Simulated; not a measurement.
# The (110) face of SnP (12-atom slab): surface electronic structure, part 3 of 3

Wanted: the bands by layer, the work function or ionisation potential, and valence spectra of the (110) face of SnP (12-atom slab).

DFT, PBEsol, plane-wave PAW, default files, scalar-relativistic (the session's first sound run).

So far, work function, upper face (eV): step 3 (relaxation, PBEsol) 4.29; step 4 (layer-resolved bands, DOS and potential, PBEsol) 4.24; step 5 (with spin–orbit coupling, PBEsol spin-orbit) 4.25.

### Step 6. Spin texture

With spinors each state has a spin direction, which spin-resolved photoemission measures; a small grid round the zone centre shows its winding.

Input file input.yaml:

```yaml
crystal:
  lattice:
    - [4.0283523617, 0.0, 0.0]
    - [-3.6433160961, 4.0099089546, 0.0]
    - [0.0, 0.0, 26.5446303936]
  atoms:
    - { symbol: P, position: [0.8742256631, 0.4371128316, 0.7537837332] }
    - { symbol: Sn, position: [0.9963707094, 0.9981853547, 0.7507354753] }
    - { symbol: P, position: [0.8584623356, 0.9292311678, 0.6521059788] }
    - { symbol: Sn, position: [0.9821673423, 0.4910836711, 0.6550404195] }
    - { symbol: P, position: [0.856, 0.428, 0.551025877] }
    - { symbol: Sn, position: [1.0, 1.0, 0.551025877] }
    - { symbol: P, position: [0.856, 0.928, 0.448974123] }
    - { symbol: Sn, position: [1.0, 0.5, 0.448974123] }
    - { symbol: P, position: [0.8584623356, 0.4292311678, 0.3478940212] }
    - { symbol: Sn, position: [0.9821673423, 0.9910836711, 0.3449595805] }
    - { symbol: P, position: [0.8742256631, 0.9371128316, 0.2462162668] }
    - { symbol: Sn, position: [0.9963707094, 0.4981853547, 0.2492645247] }
kpoints:
  mp_grid: { grid: [10, 10, 1] }
  band_path:
    path:
      - [-0.2564529, -0.023338, 0.0]
      - [-0.1923397, -0.0813232, 0.0]
      - [-0.1282264, -0.1393084, 0.0]
      - [-0.0641132, -0.1972936, 0.0]
      - [0.0, -0.2552787, 0.0]
      - [0.0641132, -0.3132639, 0.0]
      # [... 73 more points ...]
      - [0.1923397, 0.0813232, 0.0]
      - [0.2564529, 0.023338, 0.0]
    npoints: 1
scf:
  occupations: { method: fermi_dirac, width: 0.02 }
  n_extra_bands: 30
hamiltonian:
  xc: pbesol
  pseudopotentials: { kind: paw_fr }
output:
  forces: true
  write_potential: true
  volumetric_format: []
  fatbands: true
magnetization:
  noncollinear: true
  spin_orbit: true
```

Launch:

```sh
$ dft run input.yaml --threads 4 --pin off --max-ram 14336MiB --backend cpu --events-out ev --progress --plain --runs-dir out
```

Run time: 23 min. Hardware: 4 threads of Arm Neoverse V1, shared host; peak memory 6.2 GiB.

Band 111 along the map's middle row and column:

```
kx (1/Å)  ky (1/Å)  E (eV)  <σx>  <σy>   <σz>
    0.00     -0.40   -0.98  0.00  0.00  -0.99
    0.00     -0.30   -1.10  0.00  0.00   0.98
   -0.40      0.00   -0.99  0.00  0.00   0.99
   -0.30      0.00   -1.12  0.00  0.00   0.99
    0.30      0.00   -1.12  0.00  0.00  -0.99
    0.40      0.00   -0.99  0.00  0.00  -0.99
    0.00      0.30   -1.10  0.00  0.00  -0.98
    0.00      0.40   -0.98  0.00  0.00   0.99
```

Over the map, band 111 has a mean tangential spin of +0.00, a mean radial spin of +0.00 and a mean |σz| of 0.98, mostly out of the plane. Bands are counted by energy, so a crossing mixes characters, and in degenerate pairs only the sum is defined.

### Step 7. Another try

In this try the input is made faulty on purpose, to show what that does.

This step: DFT, PBEsol, plane-wave PAW, default files, scalar-relativistic; changed: crystal.lattice = [[7.6124826, 0.0, 0.0], [-6.88486952, 7.57762961, 0.0], [0.0, 0.0, 50.16208087]], scf.max_iter = 60.

The cell differs from the one that the last finished run ended in (a 4.028 → 7.612 Å, b 5.418 → 10.238 Å, c 26.545 → 50.162 Å).

Input file input.yaml:

```yaml
crystal:
  lattice:
    - [7.6124826, 0.0, 0.0]
    - [-6.88486952, 7.57762961, 0.0]
    - [0.0, 0.0, 50.16208087]
  atoms:
    - { symbol: P, position: [0.8742256631, 0.4371128316, 0.7537837332] }
    - { symbol: Sn, position: [0.9963707094, 0.9981853547, 0.7507354753] }
    - { symbol: P, position: [0.8584623356, 0.9292311678, 0.6521059788] }
    - { symbol: Sn, position: [0.9821673423, 0.4910836711, 0.6550404195] }
    - { symbol: P, position: [0.856, 0.428, 0.551025877] }
    - { symbol: Sn, position: [1.0, 1.0, 0.551025877] }
    - { symbol: P, position: [0.856, 0.928, 0.448974123] }
    - { symbol: Sn, position: [1.0, 0.5, 0.448974123] }
    - { symbol: P, position: [0.8584623356, 0.4292311678, 0.3478940212] }
    - { symbol: Sn, position: [0.9821673423, 0.9910836711, 0.3449595805] }
    - { symbol: P, position: [0.8742256631, 0.9371128316, 0.2462162668] }
    - { symbol: Sn, position: [0.9963707094, 0.4981853547, 0.2492645247] }
kpoints:
  mp_grid: { grid: [10, 10, 1] }
scf:
  occupations: { method: fermi_dirac, width: 0.02 }
  n_extra_bands: 15
  max_iter: 60
hamiltonian:
  xc: pbesol
  pseudopotentials: { kind: paw }
output:
  forces: true
  write_potential: true
  volumetric_format: []
  dos:
    projected: true
    de: 0.05
    e_range: [-30, 12]
    method: { smearing: { sigma: 0.12, scheme: gaussian } }
```

It took 4.9 min on 4 threads; peak memory 7.6 GiB.

Residual by cycle:

cycle, log10 residual and a bar from the least value:
```
        1        2.1 ##########################
        2        2.6 ##############################
        4        2.1 ##########################
        5        2.1 ##########################
        6        1.8 #######################
        7        1.5 #####################
        9        0.9 ################
       10        1.4 ####################
       11        0.5 #############
       12        1.2 ###################
       14       -0.1 #########
       15       -1.2
```

The run was cut off at its time limit.

After 15 cycles the residual stands at 0.069.

The fault put into the input: a lattice typed in bohr (crystal.lattice).

### Step 8. What came out

| Quantity | Value |
| --- | --- |
| work function | 4.24 eV |

In words: The Fermi level of the (110) face of SnP (12-atom slab) lies 4.24 eV below the vacuum. These regions are too coarse for a count of the upper face's surface states. At 21.2 eV the valence spectrum has its highest listed peaks within 10.8 eV at 1.9 eV (P 3p), 2.6 eV (P 3p), 3.2 eV (Sn 5p), 4.0 eV (Sn 5p) and 10.4 eV (Sn 5p). At 1486.7 eV the valence spectrum has its highest listed peaks within 13 eV at 1.9 eV (mixed, Sn 5p leading), 2.6 eV (mixed, Sn 5p leading), 6.9 eV (Sn 5s), 7.5 eV (Sn 5s) and 10.4 eV (P 3s), and the deeper Sn 4d line at 21.4 eV is higher still (without the spin–orbit splitting that a measurement shows). The shell named is the one with most of the intensity, cross sections included, not always the one with most states there. In the main run, from 1486.7 eV towards hard X-rays the Sn 5s share grows by 10 points, as its cross section falls more slowly with photon energy than those of the shells it gains on. With spin-orbit coupling on, the work function stays within 0.02 eV. Semilocal functionals put filled localised shells such as Sn 4d too near the top of the filled states. The slab's own atoms span 13.5 Å, so bulk bands appear as a few quantum-well levels, and states of the two faces can mix.

[Logs are printed without paths, hosts, clocks, repeated set-up lines and the standing remarks that a program may print on its own settings, such as how far it seeks lower states.]

[Hosts, paths, dates, database ids (printed as entryN), source tags and the programs' standing remarks are cut or masked in the printed files.]

[Maps of the electrostatic potential energy from the program leave out the sawtooth potential of an applied field or a dipole correction, so their vacuum need not be flat; work functions include it.]
